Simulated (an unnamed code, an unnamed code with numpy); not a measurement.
# CaS (Oldhamite): band edges against volume, part 2 of 2

Wanted: the band edges of CaS (Oldhamite) over a range of volumes.

unnamed code; DFT PBE, scalar-relativistic, plane waves, PAW.

So far, gap on the ground-state mesh (eV): step 2 (run at the given cell) 2.35; step 5 (smearing width 0.01 eV, V/V0 1.06) 2.47; step 8 (smearing width 0.01 eV, V/V0 1.03) 2.42; step 11 (smearing width 0.01 eV, V/V0 0.97) 2.28; step 14 (smearing width 0.01 eV, V/V0 0.94) 2.20.

The database entry behind the starting cell differs from later determinations by our own check (0.1 to 0.3 % short, probably kX units), so it need not match the best structure at ambient conditions.

**16. Bands over the whole zone, band mesh 16×16×16, V/V0 0.9 (continued)**

Electronic bands along the path, in eV, zero at the Fermi level of the run; v1 is the highest filled band, c1 the lowest empty one:

```csv
point,v3,v2,v1,c1,c2,c3,c4
Γ,-1.04,-1.04,-1.04,3.08,3.08,3.08,3.77
halfway,-3.26,-1.64,-1.64,1.87,4.22,4.67,5.13
X,-3.53,-1.92,-1.92,1.04,4.75,5.54,6.18
halfway,-3.47,-2.36,-2.01,1.52,5.06,5.85,6.05
U,-3.29,-3.15,-2.21,2.57,5.63,5.75,5.81
jump to K,-3.29,-3.15,-2.21,2.57,5.63,5.75,5.81
halfway,-3.40,-2.13,-2.06,3.67,3.98,4.49,5.07
Γ,-1.04,-1.04,-1.04,3.08,3.08,3.08,3.77
halfway,-3.07,-1.86,-1.86,3.32,4.01,4.01,5.46
L,-4.53,-2.43,-2.43,4.38,5.40,5.50,5.50
halfway,-4.00,-2.75,-2.41,4.08,4.44,5.78,6.22
W,-3.02,-3.02,-2.82,3.88,3.88,5.29,5.86
halfway,-3.41,-2.40,-2.38,1.98,5.07,5.62,6.00
X,-3.53,-1.92,-1.92,1.04,4.75,5.54,6.18
```

On this path the gap is indirect, 2.07 eV, with the valence top at Γ and the conduction bottom at X. The least direct gap is 2.95 eV.

**17. Curvature at the band edges, V/V0 0.9**

input.yaml reads:

```yaml
crystal:
  lattice:
    - [0.0, 2.7448863204, 2.7448863204]
    - [2.7448863204, 0.0, 2.7448863204]
    - [2.7448863204, 2.7448863204, 0.0]
  atoms:
    - { symbol: Ca, position: [0.0, 0.0, 0.0] }
    - { symbol: S, position: [0.5, 0.5, 0.5] }
kpoints:
  mp_grid: { grid: [8, 8, 8] }
hamiltonian:
  xc: pbe
scf:
  occupations: { method: gaussian, width: 0.01 }
  n_extra_bands: 8
output:
  eigenvalues: true
  eigenstates:
    kpoints:
      - [0.0, -0.5, -0.5]
      - [0.0, -0.496505102, -0.496505102]
      - [0.003494898, -0.5, -0.496505102]
      - [0.003494898, -0.496505102, -0.5]
      - [0.002471266, -0.497528734, -0.495057468]
      - [-0.002471266, -0.497528734, -0.5]
      - [0.002471266, -0.495057468, -0.497528734]
      - [-0.002471266, -0.5, -0.497528734]
      [... 98 more points cut here ...]
checkpoint:
  read: start.run
  write: ck
  compress: false
  write_wavefunctions: false
  write_every: 100000
```

Launch:

```bash
$ dft run input.yaml --threads 4 --pin off --max-ram 8192MiB --backend cpu --events-out ev --progress --plain --runs-dir out
```

Elapsed: 0.8 s, on 4 threads of Arm Neoverse V2, shared host; peak memory 0.27 GiB.

At V/V0 = 0.9 the gap is 2.07 eV, from Γ to X, against 2.20 eV (Γ to X) at 0.94.

**18. Another volume, V/V0 0.85**

The cell differs from the one that the last finished run ended in (a 3.882 → 3.809 Å, b 3.882 → 3.809 Å, c 3.882 → 3.809 Å).

input.yaml reads:

```yaml
crystal:
  lattice:
    - [0.0, 2.6930835983, 2.6930835983]
    - [2.6930835983, 0.0, 2.6930835983]
    - [2.6930835983, 2.6930835983, 0.0]
  atoms:
    - { symbol: Ca, position: [0.0, 0.0, 0.0] }
    - { symbol: S, position: [0.5, 0.5, 0.5] }
kpoints:
  mp_grid: { grid: [8, 8, 8] }
hamiltonian:
  xc: pbe
scf:
  occupations: { method: gaussian, width: 0.02 }
output:
  forces: true
  stress: true
  eigenvalues: true
```

Elapsed: 0.33 s, on 4 threads; peak memory 0.28 GiB.

The run ends at a pressure of 14.41 GPa.

**19. Bands over the whole zone, band mesh 16×16×16, V/V0 0.85**

input.yaml, the sections that differ from step 18:

```yaml
kpoints:
  mp_grid: { grid: [8, 8, 8] }
  band_path:
    path:
      - [[0.0, 0.0, 0.0], [0.5, 0.0, 0.5], [0.625, 0.25, 0.625]]
      - [[0.375, 0.375, 0.75], [0.0, 0.0, 0.0], [0.5, 0.5, 0.5], [0.5, 0.25, 0.75], [0.5, 0.0, 0.5]]
    npoints: 8
scf:
  occupations: { method: gaussian, width: 0.01 }
  n_extra_bands: 8
output:
  eigenvalues: true
  boltztrap: { nscf_kmesh: [16, 16, 16] }
checkpoint:
  read: start.run
  write: ck
  compress: false
  write_wavefunctions: false
  write_every: 100000
# crystal, hamiltonian: as in step 18
```

The job ended after 1 s (4 threads; peak memory 0.28 GiB; 3.3 s of CPU time).

**20. Effective masses, V/V0 0.85**

input.yaml, the sections that differ from step 19:

```yaml
kpoints:
  mp_grid: { grid: [8, 8, 8] }
output:
  eigenvalues: true
  eigenstates:
    kpoints:
      - [0.0, -0.5, -0.5]
      - [0.0, -0.496571059, -0.496571059]
      - [0.003428941, -0.5, -0.496571059]
      - [0.003428941, -0.496571059, -0.5]
      - [0.002424627, -0.497575373, -0.495150746]
      - [-0.002424627, -0.497575373, -0.5]
      - [0.002424627, -0.495150746, -0.497575373]
      - [-0.002424627, -0.5, -0.497575373]
      [... 98 more points cut here ...]
# crystal, hamiltonian, scf, checkpoint: as in step 19
```

Run time: 0.79 s. Hardware: 4 threads; peak memory 0.27 GiB; 2.6 s of CPU time.

At V/V0 = 0.85 the gap is 1.88 eV, from Γ to X, against 2.07 eV (Γ to X) at 0.9.

**21. The series**

This step: DFT PBE, scalar-relativistic, plane waves, PAW (unnamed code with numpy post-processing).

Series, by row:

```csv
V/V0,pressure (GPa),gap (eV),VBM,CBM,electron conductivity mass (m_e),hole conductivity mass (m_e)
1.06,-2.32,2.471,Γ,X,0.443,0.946
1.03,-0.88,2.415,Γ,X,0.432,0.906
0.97,2.75,2.279,Γ,X,0.408,0.83
0.94,5.02,2.197,Γ,X,0.395,0.791
0.9,8.66,2.072,Γ,X,0.378,0.739
0.85,14.41,1.883,Γ,X,0.35,0.675
```

Table of gap by pressure:

```
pressure (GPa)  gap (eV)
         -2.32      2.47
         -0.88      2.42
          2.75      2.28
          5.02      2.20
          8.66      2.07
         14.41      1.88
```

**22. Summary of results**

```yaml
v_v0_first_and_last: 1.06 and 0.85
pressure_gpa_first_and_last: -2.32 and 14.41
gap_ev_first_and_last: 2.471 and 1.883
electron_conductivity_mass_m_e_first_and_last: 0.443 and 0.35
hole_conductivity_mass_m_e_first_and_last: 0.946 and 0.675
```

A parabola through the 4 points from -2.3 to 5.0 GPa with the conduction minimum at X gives a gap of 2.38 eV and a slope of -38 meV/GPa at zero pressure. The gap narrows with pressure over the whole range. A real crystal may change phase within this range. Semilocal functionals usually give gaps that are too small, and light masses that are too light along with them. Without spin–orbit coupling the valence top is threefold; the coupling would split off one band and change the heavy-hole masses.

[Launcher and loader lines and one remark on files are left out of these logs.]

[Logs are printed without paths, hosts, clocks, repeated set-up lines and the standing remarks that a program may print on its own settings, such as how far it seeks lower states.]

[Hosts, paths, dates, database ids (printed as entryN), source tags and the programs' standing remarks are cut or masked in the printed files.]
